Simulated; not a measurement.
**Trilayer T-CdI2: surface electronic structure**

Aim: the bands that angle-resolved photoemission would see on trilayer T-CdI2, and the vacuum level. Spin–orbit coupling is left out of the bands unless a step names it.

Method: DFT, PBEsol, plane-wave PAW, default files, scalar-relativistic.

### 1. The starting structure

The cell holds 9 atoms: 6 I and 3 Cd. Its edges and angles: a = 4.244 Å, b = 4.244 Å, c = 32.137 Å, α = 90.0°, β = 90.0°, γ = 120.0°. It derives from CdI2. How the cell was made: sheets cut from a layered crystal; 3 sheets; fields of 0 to 0.4 V/Å follow. Regions: L1, 1 atom (1 I); L2, 1 atom (1 Cd); L3, 1 atom (1 I); mid, 1 atom (1 Cd); rest, 5 atoms (4 I and 1 Cd). Vacuum lies along c.

### 2. Relaxing the atoms

Levels and vacuum steps follow bond lengths, so the atoms are relaxed first. A dispersion term is on, which sets the spacing of the sheets.

Contents of input.yaml:

```yaml
crystal:
  lattice:
    - [4.244, 0.0, 0.0]
    - [-2.122, 3.675411814, 0.0]
    - [0.0, 0.0, 32.1365256]
  atoms:
    - { symbol: I, position: [0.333333333, 0.666666667, 0.766620695] }
    - { symbol: Cd, position: [0.0, 0.0, 0.713433153] }
    - { symbol: I, position: [0.666666667, 0.333333333, 0.660245612] }
    - { symbol: I, position: [0.333333333, 0.666666667, 0.553187542] }
    - { symbol: Cd, position: [0.0, 0.0, 0.5] }
    - { symbol: I, position: [0.666666667, 0.333333333, 0.446812458] }
    - { symbol: I, position: [0.333333333, 0.666666667, 0.339754388] }
    - { symbol: Cd, position: [0.0, 0.0, 0.286566847] }
    - { symbol: I, position: [0.666666667, 0.333333333, 0.233379305] }
kpoints:
  mp_grid: { grid: [6, 6, 1] }
scf:
  occupations: { method: fermi_dirac, width: 0.02 }
  n_extra_bands: 9
hamiltonian:
  xc: pbesol
  pseudopotentials: { kind: paw }
  dispersion: d3bj
output:
  forces: true
  write_potential: true
  volumetric_format: []
relax:
  f_tol: 0.03
  max_steps: 45
```

Command:

```bash
$ dft run input.yaml --threads 4 --pin off --max-ram 11264MiB --backend cpu --events-out ev --progress --plain --runs-dir out
```

Numbers of over 12 decimals in the logs are rounded to 6 here.

Output:

```text
scf.n_extra_bands = 9 over 81 filled bands (N_el = 162.0): the run solves 90 bands
Engine: dft, aarch64-unknown-linux-gnu
Pseudopotentials: kind: paw
Pseudopotential: I, paw, valence charge 17, recommended cutoff 420 eV (normal), I.paw
Pseudopotential: Cd, paw, valence charge 20, recommended cutoff 420 eV (normal), Cd.paw
Functional definition: PBEsol
  exchange = pbesol_x
  correlation = pbesol_c
Crystal: 9 atoms, lattice volume = 501.280 Å³
Basis set: ecut = 420 eV, 9737 PW (Γ), exchange–correlation on 60×60×432 points (8 copies of the dense FFT grid, shifted against one another)
Bands: 90, of which v1, the nominal top of the filled ones, is band 81 counted from 1 (80 counted from 0)
Symmetry: 12 space group operations
Space group: P-3m1 (ITA 164), of the structure as read, at distance tolerance 7.9e-5 Å
k-points: 7 of 36
Non-local potential: I, projectors of the file, l = 0: 2, l = 1: 2, l = 2: 2, l = 3: 2
Non-local potential: Cd, projectors of the file, l = 0: 3, l = 1: 2, l = 2: 2, l = 3: 1
PAW form: soft (Blöchl's): semilocal exchange-correlation on the pseudo side does not see the compensation charge
PAW frozen core: I, regenerated for the run's functional, and the local potential with it (the file was generated under x = pbe(κ = 0.804, μ = 0.219515), c = pbe(β = 0.066725))
PAW frozen core: Cd, regenerated for the run's functional, and the local potential with it (the file was generated under x = pbe(κ = 0.804, μ = 0.219515), c = pbe(β = 0.066725))
PAW one-centre angular grid: I, 590 points (default); XC on 64 Gauss nodes
PAW one-centre angular grid: Cd, 590 points (default); XC on 64 Gauss nodes
Initial density: superposition of atomic densities (neutral atoms: chi_scale 0, normalization atom), corrected by the library's trained network
Initial wavefunctions: pseudopotential atomic-orbital guess
Functional: x = pbesol(κ = 0.804, μ = 0.123457), c = pbesol(β = 0.046)
SCF iter   1: F=—  HF=-69153.398652 eV  |F-HF|=—  |Δ(HF+E_count)|=         —  Δρ=2.55e-3  dr2=3.33e-2  ethr=1.77e-3  ⟨swp⟩=12.1  Hψ=3116  notcnv=0  defer=1
preconditioner: auto → Resta (q_TF=auto, 2.260 Å⁻¹)  ε∞=3.1  [insulator: Δε(μ)=2.305 eV  Ē_g=10.181 eV  σ=0.020 eV  W_gap=1.00  n_scr=112 (ndim 8)  ℏωp=14.6 eV  f_vac=0.397  D(μ)=0.00/eV (n_scr^D=0)  ε∞_Penn≈3.1  vacuum switching on, ρ_ref=7.5e-3 e/Å³]
SCF iter   2: F=—  HF=-69153.390616 eV  |F-HF|=—  |Δ(HF+E_count)|=   8.04e-3  Δρ=1.05e-3  dr2=8.94e-3  ethr=2.06e-5  ⟨swp⟩=3.1  Hψ=1159  notcnv=0  defer=21
SCF iter   3: F=—  HF=-69153.389581 eV  |F-HF|=—  |Δ(HF+E_count)|=   1.03e-3  Δρ=3.59e-4  dr2=9.53e-4  ethr=5.52e-6  ⟨swp⟩=2.7  Hψ=902  notcnv=0  defer=21
SCF iter   4: F=—  HF=-69153.389595 eV  |F-HF|=—  |Δ(HF+E_count)|=   1.42e-5  Δρ=1.43e-4  dr2=9.95e-5  ethr=5.88e-7  ⟨swp⟩=2.0  Hψ=840  notcnv=0  defer=21
SCF iter   5: F=—  HF=-69153.389679 eV  |F-HF|=—  |Δ(HF+E_count)|=   8.37e-5  Δρ=3.47e-5  dr2=2.43e-5  ethr=6.14e-8  ⟨swp⟩=2.0  Hψ=871  notcnv=0  defer=21
SCF iter   6: F=-69153.389681 eV  HF=-69153.389683 eV  |F-HF|=1.92e-6  |Δ(HF+E_count)|=   3.77e-6  Δρ=1.57e-5  dr2=4.49e-6  ethr=1.39e-8  ⟨swp⟩=11.3  Hψ=5417  notcnv=0
SCF 1 converged in 6 iterations: F = -69153.389681 eV  dr2 = 4.49e-6
  greatest PAW one-centre occupation: 1.000 electrons in one spin orbital (limit 2), on the Cd atom at site 4 (counted from 0), in its partial waves of l = 0
relax step   1: F+E_penalty+E_count = -69153.38968092 eV  Δ(F+E_penalty+E_count) = +0.000e0 eV  max|allowed force component| = 1.494e-1 eV/Å  Δτ_max = 0.0000 Å  (6 SCF iters, dr2 threshold 2.25e-5 eV, accepted)
Initial density: handed on by an earlier stage of this run
Initial wavefunctions: those handed on with the density
iter 1 solved again at ethr=2.84e-5 eV; its pass at ethr=3.10e-3 eV (dr2=4.61e-2 eV) is discarded
SCF iter   1: F=—  HF=-69153.431928 eV  |F-HF|=—  |Δ(HF+E_count)|=         —  Δρ=3.93e-3  dr2=4.57e-2  ethr=2.84e-5  ⟨swp⟩=2.3  Hψ=2835  notcnv=0  defer=21
preconditioner: auto → Resta (q_TF=auto, 2.260 Å⁻¹)  ε∞=3.0  [insulator: Δε(μ)=2.387 eV  Ē_g=10.269 eV  σ=0.020 eV  W_gap=1.00  n_scr=112 (ndim 8)  ℏωp=14.6 eV  f_vac=0.404  D(μ)=0.00/eV (n_scr^D=0)  ε∞_Penn≈3.0  vacuum switching on, ρ_ref=7.6e-3 e/Å³]
SCF iter   2: F=—  HF=-69153.428689 eV  |F-HF|=—  |Δ(HF+E_count)|=   3.24e-3  Δρ=2.14e-3  dr2=1.42e-2  ethr=2.82e-5  ⟨swp⟩=2.0  Hψ=651  notcnv=0  defer=21
SCF iter   3: F=—  HF=-69153.428802 eV  |F-HF|=—  |Δ(HF+E_count)|=   1.12e-4  Δρ=2.77e-4  dr2=1.18e-3  ethr=8.78e-6  ⟨swp⟩=2.3  Hψ=875  notcnv=0  defer=21
SCF iter   4: F=—  HF=-69153.428478 eV  |F-HF|=—  |Δ(HF+E_count)|=   3.24e-4  Δρ=1.06e-4  dr2=5.80e-5  ethr=7.31e-7  ⟨swp⟩=2.0  Hψ=773  notcnv=0  defer=21
SCF iter   5: F=—  HF=-69153.428489 eV  |F-HF|=—  |Δ(HF+E_count)|=   1.14e-5  Δρ=3.65e-5  dr2=8.98e-6  ethr=3.58e-8  ⟨swp⟩=2.0  Hψ=1034  notcnv=0  defer=21
SCF iter   6: F=-69153.428490 eV  HF=-69153.428490 eV  |F-HF|=2.28e-7  |Δ(HF+E_count)|=   4.03e-7  Δρ=9.67e-6  dr2=5.58e-7  ethr=8.61e-10  ⟨swp⟩=10.9  Hψ=5264  notcnv=0
SCF 2 converged in 6 iterations: F = -69153.428490 eV  dr2 = 5.58e-7
  Residual-converged pass: ⟨swp⟩=1.0  Hψ=658  notcnv=0  max |occ|·‖R‖ = 7.0e-9 eV (tolerance 1.0e-8 eV)  dr2=5.58e-7  dr2_onsite=2.81e-8  max |Δocc| = 0.0e0
  greatest PAW one-centre occupation: 1.000 electrons in one spin orbital (limit 2), on the Cd atom at site 7 (counted from 0), in its partial waves of l = 0
relax step   2: F+E_penalty+E_count = -69153.42848995 eV  Δ(F+E_penalty+E_count) = -3.881e-2 eV  max|allowed force component| = 8.592e-2 eV/Å  Δτ_max = 0.1931 Å  (6 SCF iters, dr2 threshold 1.40e-6 eV, accepted)
SCF iter   1: F=—  HF=-69153.456024 eV  |F-HF|=—  |Δ(HF+E_count)|=         —  Δρ=4.47e-3  dr2=5.84e-2  ethr=3.71e-4  ⟨swp⟩=7.9  Hψ=2012  notcnv=0  defer=18
preconditioner: auto → Resta (q_TF=auto, 2.260 Å⁻¹)  ε∞=3.0  [insulator: Δε(μ)=2.368 eV  Ē_g=10.260 eV  σ=0.020 eV  W_gap=1.00  n_scr=112 (ndim 8)  ℏωp=14.6 eV  f_vac=0.410  D(μ)=0.00/eV (n_scr^D=0)  ε∞_Penn≈3.0  vacuum switching on, ρ_ref=7.6e-3 e/Å³]
SCF iter   2: F=—  HF=-69153.452754 eV  |F-HF|=—  |Δ(HF+E_count)|=   3.27e-3  Δρ=2.44e-3  dr2=1.81e-2  ethr=3.60e-5  ⟨swp⟩=2.1  Hψ=823  notcnv=0  defer=21
SCF iter   3: F=—  HF=-69153.453110 eV  |F-HF|=—  |Δ(HF+E_count)|=   3.56e-4  Δρ=2.58e-4  dr2=4.82e-4  ethr=1.12e-5  ⟨swp⟩=2.3  Hψ=879  notcnv=0  defer=21
SCF iter   4: F=—  HF=-69153.453118 eV  |F-HF|=—  |Δ(HF+E_count)|=   8.15e-6  Δρ=8.36e-5  dr2=6.97e-5  ethr=2.98e-7  ⟨swp⟩=2.0  Hψ=880  notcnv=0  defer=21
SCF iter   5: F=—  HF=-69153.452921 eV  |F-HF|=—  |Δ(HF+E_count)|=   1.97e-4  Δρ=3.56e-5  dr2=1.79e-5  ethr=4.30e-8  ⟨swp⟩=2.0  Hψ=898  notcnv=0  defer=21
SCF iter   6: F=—  HF=-69153.452921 eV  |F-HF|=—  |Δ(HF+E_count)|=   5.23e-7  Δρ=1.31e-5  dr2=1.62e-6  ethr=1.10e-8  ⟨swp⟩=2.0  Hψ=689  notcnv=0  defer=21
SCF iter   7: F=—  HF=-69153.452921 eV  |F-HF|=—  |Δ(HF+E_count)|=   1.91e-7  Δρ=3.64e-6  dr2=1.55e-7  ethr=1.00e-9  ⟨swp⟩=2.0  Hψ=1008  notcnv=0  defer=21
SCF iter   8: F=-69153.452921 eV  HF=-69153.452921 eV  |F-HF|=9.90e-10  |Δ(HF+E_count)|=   2.24e-8  Δρ=9.82e-7  dr2=5.65e-9  ethr=6.17e-11  ⟨swp⟩=9.4  Hψ=3923  notcnv=0
SCF 3 converged in 8 iterations: F = -69153.452921 eV  dr2 = 5.65e-9
relax step   3: F+E_penalty+E_count = -69153.45292107 eV  Δ(F+E_penalty+E_count) = -2.443e-2 eV  max|allowed force component| = 5.609e-2 eV/Å  Δτ_max = 0.1949 Å  (8 SCF iters, accepted)
[...]
relax step   4: F+E_penalty+E_count = -69153.45617149 eV  Δ(F+E_penalty+E_count) = -3.250e-3 eV  max|allowed force component| = 1.389e-2 eV/Å  Δτ_max = 0.1127 Å  (6 SCF iters, dr2 threshold 1.04e-6 eV, accepted)
[...]
relax step   5: F+E_penalty+E_count = -69153.45617174 eV  Δ(F+E_penalty+E_count) = -2.578e-7 eV  max|allowed force component| = 1.407e-2 eV/Å  Δτ_max = 0.0000 Å  (2 SCF iters, accepted)
SCF iter   1: F=—  HF=-69153.456838 eV  |F-HF|=—  |Δ(HF+E_count)|=         —  Δρ=7.46e-4  dr2=1.53e-3  ethr=9.74e-6  ⟨swp⟩=6.1  Hψ=1582  notcnv=0  defer=21
preconditioner: auto → Resta (q_TF=auto, 2.260 Å⁻¹)  ε∞=3.0  [insulator: Δε(μ)=2.393 eV  Ē_g=10.286 eV  σ=0.020 eV  W_gap=1.00  n_scr=112 (ndim 8)  ℏωp=14.6 eV  f_vac=0.414  D(μ)=0.00/eV (n_scr^D=0)  ε∞_Penn≈3.0  vacuum switching on, ρ_ref=7.7e-3 e/Å³]
SCF iter   2: F=—  HF=-69153.456720 eV  |F-HF|=—  |Δ(HF+E_count)|=   1.18e-4  Δρ=4.10e-4  dr2=4.73e-4  ethr=9.45e-7  ⟨swp⟩=1.4  Hψ=759  notcnv=0  defer=21
SCF iter   3: F=—  HF=-69153.456726 eV  |F-HF|=—  |Δ(HF+E_count)|=   6.12e-6  Δρ=5.11e-5  dr2=5.07e-5  ethr=2.92e-7  ⟨swp⟩=2.0  Hψ=827  notcnv=0  defer=21
SCF iter   4: F=—  HF=-69153.456535 eV  |F-HF|=—  |Δ(HF+E_count)|=   1.91e-4  Δρ=2.13e-5  dr2=1.40e-6  ethr=3.13e-8  ⟨swp⟩=2.0  Hψ=744  notcnv=0  defer=21
SCF iter   5: F=—  HF=-69153.456535 eV  |F-HF|=—  |Δ(HF+E_count)|=   5.72e-7  Δρ=4.69e-6  dr2=1.42e-7  ethr=8.62e-10  ⟨swp⟩=2.0  Hψ=978  notcnv=0  defer=21
SCF iter   6: F=-69153.456535 eV  HF=-69153.456535 eV  |F-HF|=7.44e-9  |Δ(HF+E_count)|=   9.94e-9  Δρ=1.19e-6  dr2=6.52e-9  ethr=6.17e-11  ⟨swp⟩=9.3  Hψ=4020  notcnv=0
SCF 6 converged in 6 iterations: F = -69153.456535 eV  dr2 = 6.52e-9
relax step   6: F+E_penalty+E_count = -69153.45653520 eV  Δ(F+E_penalty+E_count) = -3.635e-4 eV  max|allowed force component| = 5.599e-3 eV/Å  Δτ_max = 0.0308 Å  (6 SCF iters, accepted)
NSCF: frozen V_eff on 7 k-points
the band table was solved once a step of the walk had ended and its energy, with any forces and stress, was formed, with the checks that follow a solve (3045 applications of the Hamiltonian). They found nothing against the state; the energy, forces and stress were not computed again (output.eigenvalues in the input reference)
SCF converged after 6 iterations
Free energy (F): -69153.456535 eV
Harris-Foulkes:  -69153.456535 eV  (|F-HF|=7.44e-9)
Internal energy: -69153.456535 eV  (E = F + TS)
E sigma→0 (E₀):  -69153.456535 eV
Fermi energy:    2.893995 eV
--- Per-component energies (eV) ---
  E_band       = -4510.010943
  E_kinetic    = 2649.858750
  E_local      = -163092.322311  (includes V_loc(G=0)·N_el)
  E_nonlocal   = -420.876396
  E_hartree    = 80953.921098
  E_xc         = -1287.167482
  E_vxc        = -1430.690034  (∫ρ·V_xc dr)
  E_paw        = -40462.868261  (= ΣΔE_a)
  E_vpaw       = -4123.824095  (= ΣTr[D̂ρ^β])
  E_aug_tail   = 0.000158  (compensation charges beyond the density's cutoff)
  E_ewald      = 52505.072183
  E_disp       = -2.573006  (pairwise vdW)
  E_core_change = 3.498732  (= ΣΔE_core)
  E_smearing   = -0.000000  (= −TS)
  E_closure    = -0.000000  (closes the sum)
  Σ components = -69153.456535   (vs F -69153.456535, Δ=0.00e0)
--- Forces (eV/Å), atoms counted from 1 ---
  atom   1  I      0.00000000     0.00000000     0.00244101
  atom   2  Cd     0.00000000    -0.00000000    -0.00275397
  atom   3  I     -0.00000000    -0.00000000    -0.00178411
  atom   4  I      0.00000000     0.00000000     0.00559876
  atom   5  Cd    -0.00000000     0.00000000     0.00000000
  atom   6  I     -0.00000000    -0.00000000    -0.00559876
  atom   7  I      0.00000000     0.00000000     0.00178411
  atom   8  Cd     0.00000000     0.00000000     0.00275397
  atom   9  I      0.00000000    -0.00000000    -0.00244101
  max |Σ_I F_I| component: 4.63e-18 eV/Å
--- Band table (eV; the first three rows and the last of 7) ---
  k-point 0: bands = [... 77 lower, 1.5855, 1.5855, 1.6432, 1.6432, 4.2327, 4.6835, 5.1938, 5.9125, ... 5 higher]
  k-point 1: bands = [... 77 lower, 1.4270, 1.5807, 1.6800, 1.6850, 4.9026, 5.0401, 5.2005, 6.6175, ... 5 higher]
  k-point 2: bands = [... 77 lower, 1.2631, 1.4680, 1.5017, 1.6192, 4.2614, 4.5490, 4.7805, 6.6768, ... 5 higher]
  k-point 6: bands = [... 77 lower, 1.0611, 1.0611, 1.4705, 1.4705, 4.3924, 4.7986, 5.2136, 7.3855, ... 5 higher]
--- Relaxed structure (6 steps of the walk, 6 accepted, 0 SCFs on fresh bases) ---
  F+E_penalty+E_count = -69153.45653520 eV   max|allowed force component| = 5.599e-3 eV/Å
  atoms:
    - { symbol: I, position: [0.333333, 0.666667, 0.752656] }
    - { symbol: Cd, position: [-7.317892276578952e-18, 0, 0.700376] }
    - { symbol: I, position: [0.666667, 0.333333, 0.648361] }
    - { symbol: I, position: [0.333333, 0.666667, 0.551909] }
    - { symbol: Cd, position: [0, 0, 0.5] }
    - { symbol: I, position: [0.666667, 0.333333, 0.448091] }
    - { symbol: I, position: [0.333333, 0.666667, 0.351639] }
    - { symbol: Cd, position: [7.317892276578953e-18, 0, 0.299624] }
    - { symbol: I, position: [0.666667, 0.333333, 0.247344] }
```

The job ended after 50 s (4 threads of Arm Neoverse N1, shared host; peak memory 1.3 GiB; 3.2 min of CPU time).

Relaxation path:

```tsv
step	energy less that of the first step (eV)	largest force component (eV/Å)
1	0.0000	0.1494
2	-0.0388	0.0859
3	-0.0632	0.0561
4	-0.0665	0.0139
5	-0.0665	0.0141
6	-0.0669	0.0056
```

The run keeps the 12 symmetry operations that it works with, so distortions that break them were not tested.

The atoms that moved most (Å):

```tsv
atom	dx	dy	dz	length
I9	0.000	0.000	0.449	0.449
I1	0.000	0.000	-0.449	0.449
Cd2	0.000	0.000	-0.420	0.420
Cd8	0.000	0.000	0.420	0.420
I7	0.000	0.000	0.382	0.382
I3	0.000	0.000	-0.382	0.382
I6	0.000	0.000	0.041	0.041
I4	0.000	0.000	-0.041	0.041
```

Final coordinates:

```cif
data_structure
_symmetry_space_group_name_H-M 'P 1'
_symmetry_Int_Tables_number 1
_cell_length_a 4.2440
_cell_length_b 4.2440
_cell_length_c 32.1365
_cell_angle_alpha 90.000
_cell_angle_beta 90.000
_cell_angle_gamma 120.000
_cell_volume 501.28
loop_
_atom_site_label
_atom_site_type_symbol
_atom_site_fract_x
_atom_site_fract_y
_atom_site_fract_z
_atom_site_occupancy
I1 I 0.33333 0.66667 0.75266 1
Cd2 Cd 0.00000 0.00000 0.70038 1
I3 I 0.66667 0.33333 0.64836 1
I4 I 0.33333 0.66667 0.55191 1
Cd5 Cd 0.00000 0.00000 0.50000 1
I6 I 0.66667 0.33333 0.44809 1
I7 I 0.33333 0.66667 0.35164 1
Cd8 Cd 0.00000 0.00000 0.29962 1
I9 I 0.66667 0.33333 0.24734 1
```

This step gave:

- free energy: -69153.4565 eV
- Fermi energy: 2.894 eV
- symmetry operations: 12
- gap on the k-mesh: 2.391 eV
- ionisation potential, upper face: 6.269 eV
- upper vacuum level less the lowest empty level (Kohn–Sham affinity): 3.877 eV
- ionisation potential, lower face: 6.269 eV

The relaxation ends 7.4 meV an atom lower, with a largest force component of 0.0056 eV/Å.

[end of part 1 of 4]

[Logs are printed without paths, hosts, clocks, repeated set-up lines and the standing remarks that a program may print on its own settings, such as how far it seeks lower states.]

[Hosts, paths, dates, database ids (printed as entryN), source tags and the programs' standing remarks are cut or masked in the printed files.]

[Maps of the electrostatic potential energy from the program leave out the sawtooth potential of an applied field or a dipole correction, so their vacuum need not be flat; work functions include it.]
